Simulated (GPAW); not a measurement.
# Quasiparticle gap of K2Te (Fm-3m) in GPAW

Aim: the G0W0 gap of K2Te (Fm-3m) on LDA, step by step.

Main program and level: GPAW 26.7.0; LDA and many-body steps on it, plane waves.

This is a report of a sequence of runs, with most program output left out.

The database entry behind the starting cell differs from later determinations by our own check (0.1 to 0.3 % short, probably kX units), so it need not match the best structure at ambient conditions.

## (1) Starting point

It takes space group Fm-3m (No. 225, cubic). Conventional cell: a = 8.152 Å, b = 8.152 Å, c = 8.152 Å, α = 90.00°, β = 90.00°, γ = 90.00°. K has 4 Te at 3.53 Å nearest. Te has 8 K at 3.53 Å nearest. Farther neighbours and most contacts between anions are not listed.

As a file:

```
K Te
1.0
     0.00000    4.07600    4.07600
     4.07600    0.00000    4.07600
     4.07600    4.07600    0.00000
K Te
2 1
Direct
  0.25000 0.25000 0.25000
  0.75000 0.75000 0.75000
  0.00000 0.00000 0.00000
```

The cell and positions come from the Crystallography Open Database and are kept as given unless a step says otherwise. Spin-orbit coupling is left out unless a step names it.

## (2) Ground state

This step: GPAW 26.7.0; DFT, LDA, plane waves, PAW.

The ground-state density comes first.

run.py reads:

```python
import json
import numpy as np
from gpaw.mpi import world
from ase import Atoms
from gpaw import GPAW, PW, FermiDirac

atoms = Atoms(['K', 'K', 'Te'],
    cell=[[0.0000000000, 4.0760000000, 4.0760000000],
      [4.0760000000, 0.0000000000, 4.0760000000],
      [4.0760000000, 4.0760000000, 0.0000000000]],
    scaled_positions=[[0.2500000000, 0.2500000000, 0.2500000000],
      [0.7500000000, 0.7500000000, 0.7500000000],
      [0.0000000000, 0.0000000000, 0.0000000000]],
    pbc=(True, True, True))
calc = GPAW(mode=PW(450),
    xc='LDA',
    kpts={'size': (6, 6, 6), 'gamma': True},
    occupations=FermiDirac(0.001),
    nbands=-7,
    convergence={'density': 1e-6, 'bands': -3},
    maxiter=100,
    txt='gs.txt')
atoms.calc = calc
res = {'energy': atoms.get_potential_energy()}
kpts = calc.get_ibz_k_points()
res['kpts'] = kpts
res['eigenvalues'] = [calc.get_eigenvalues(kpt=k) for k in range(len(kpts))]
res['n_electrons'] = calc.get_number_of_electrons()
calc.write('gs.gpw')

if world.rank == 0:
    with open('result.json', 'w') as f:
        json.dump(res, f, default=lambda x: x.tolist())
```

On the command line:

```bash
$ mpirun -n 4 gpaw python run.py
```

Wall time 12 s (4 MPI ranks of Arm Neoverse V1, shared host); peak memory 0.71 GiB; 49 s of CPU time.

Numbers from this step:

| Quantity | Value |
| --- | --- |
| total energy | -9.654 eV |
| gap | 1.971 eV |
| k of the valence top | 0.5, 0.5, 0.5 |
| k of the conduction bottom | 0, 0, 0 |
| least direct gap | 2.027 eV |

The gap is indirect, with the least direct gap 0.06 eV higher.

## (3) Empty states on the mesh, 2×2×2 mesh, 465 bands

The sums over transitions need many empty states on a uniform mesh; this step solves for them.

run.py reads:

```python
import json
import numpy as np
from gpaw.mpi import world
from gpaw import GPAW

calc = GPAW('gs.gpw').fixed_density(kpts={'size': (2, 2, 2), 'gamma': True},
    parallel={'domain': 1, 'band': 1},
    txt='nscf.txt')
calc.diagonalize_full_hamiltonian(nbands=465)
calc.write('full.gpw', mode='all')
res = {}
kpts = calc.get_ibz_k_points()
res['kpts'] = kpts
res['eigenvalues'] = [calc.get_eigenvalues(kpt=k) for k in range(len(kpts))]
res['n_electrons'] = calc.get_number_of_electrons()

if world.rank == 0:
    with open('result.json', 'w') as f:
        json.dump(res, f, default=lambda x: x.tolist())
```

On the command line:

```bash
$ mpirun -n 3 gpaw python run.py
```

It took 31 s on 3 MPI ranks; peak memory 2.1 GiB; 92 s of CPU time.

This step gave:

* gap: 1.971 eV
* k of the valence top: 0.5, 0.5, 0.5
* k of the conduction bottom: 0, 0, 0
* least direct gap: 2.027 eV
* k points computed: 3
* lowest point of the top converged band, above the valence top: 123.9723 eV

On this mesh the gap is 1.971 eV.

## (4) Screening and self-energy, 2×2×2 mesh, 211 bands, screening to 78 eV

G0W0 replaces the xc potential by the self-energy, built once from these orbitals. Only a window of levels is corrected, while the sums run over the empty bands that the input names.

This step: G0W0 on LDA, plane waves, PAW.

run.py reads:

```python
import json
import numpy as np
from gpaw.mpi import world
from gpaw.response.g0w0 import G0W0

gw = G0W0('full.gpw',
    filename='gw',
    kpts=[0, 2],
    bands=(10, 14),
    ecut=78,
    nbands=211,
    integrate_gamma='WS',
    ppa=True)
gw.calculate()
res = {mode: {k: v for k, v in r.items() if k != 'sigma_eskwn'}
       for mode, r in gw.all_results.items()}

if world.rank == 0:
    with open('result.json', 'w') as f:
        json.dump(res, f, default=lambda x: x.tolist())
```

On the command line:

```bash
$ mpirun -n 4 gpaw python run.py
```

Wall time 17 s (4 MPI ranks); peak memory 1.4 GiB.

Numbers from this step:

```yaml
g0w0_gap_on_the_points_computed: 3.486 eV
least_direct_g0w0_gap_on_the_computed_points: 3.541 eV
z_at_the_valence_top: 0.7959
z_at_the_conduction_bottom: 0.8310
starting_gap_on_the_mesh: 1.971 eV
k_of_the_valence_top: 0.5, 0.5, 0.5
k_of_the_conduction_bottom: 0, 0, 0
```

The gap on the mesh goes from 1.97 eV to 3.49 eV, a correction of +1.52 eV.

Limits: finite bands, cutoff and mesh; no spin-orbit coupling; coarse k mesh. v1 is the top filled band, c1 the lowest empty one. The levels before and after the correction (eV, zero at the valence-band top of each column):

```csv
,conduction bottom,valence top
Kohn-Sham,1.97,0.00
G0W0,3.49,0.00
```

|  | level | energy (eV) |
| --- | --- | --- |
| Kohn-Sham | Γ v2-v1 | -0.057 |
| Kohn-Sham | Γ c1 | 1.971 |
| Kohn-Sham | Γ c2 | 4.854 |
| Kohn-Sham | (0.5 0.5 0.5) v2-v1 | 0.000 |
| Kohn-Sham | (0.5 0.5 0.5) c1 | 3.790 |
| Kohn-Sham | (0.5 0.5 0.5) c2 | 4.494 |
| G0W0 | Γ v2-v1 | -0.055 |
| G0W0 | Γ c1 | 3.486 |
| G0W0 | Γ c2 | 6.972 |
| G0W0 | (0.5 0.5 0.5) v2-v1 | 0.000 |
| G0W0 | (0.5 0.5 0.5) c1 | 5.438 |
| G0W0 | (0.5 0.5 0.5) c2 | 6.057 |

## (5) Where the time went

Times are wall times on the hardware named with each run, good to a factor of about two.

```csv
step,time,share,memory (GiB)
ground state,12 s,21 %,0.71
empty states on the mesh,31 s,52 %,2.1
screening and self-energy,17 s,28 %,1.4
```

## (6) Results

| Property | Result |
| --- | --- |
| LDA gap | 1.97 eV, indirect |
| G0W0 gap on the mesh | 3.49 eV |
| GW settings | 2×2×2 mesh, 211 bands, screening to 78 eV, Godby-Needs plasmon pole |
| known limits | not at the basis limit; no spin-orbit coupling; coarse k mesh |

G0W0 moves the gap on the mesh from 1.97 eV to 3.49 eV (+1.52 eV), with Z of 0.80 and 0.83 at the edges. Only 2 of the mesh's irreducible points were corrected, so a valley elsewhere could overtake. The dearest step here is «empty states on the mesh». Bands and cutoff are finite, so the gap is not at the basis limit. The miss can reach some tenths of an eV and take either sign; the mesh is an error of its own. These stock PAW sets were not made for GW; the filled d or f shell of Te lies in the frozen core, which bears on start and correction. In the G0W0 run levels were corrected at 2 k points alone, so a gap called «on the mesh» is the least over those, and an edge elsewhere would be missed. The 2×2×2 mesh is coarse for this cell, which bears on the long-range parts of exchange and screening. The many-body steps are scalar-relativistic: spin-orbit coupling is not in them.

[Paths, hosts, dates, memory and timing lines, banners, echoed tables and standing remarks are left out of the program output.]

[Logs are printed without paths, hosts, clocks, repeated set-up lines and the standing remarks that a program may print on its own settings, such as how far it seeks lower states.]

[Runs of the session that timed out or met a known fault of the program may be left out.]

[Hosts, paths, dates, database ids (printed as entryN), source tags and the programs' standing remarks are cut or masked in the printed files.]
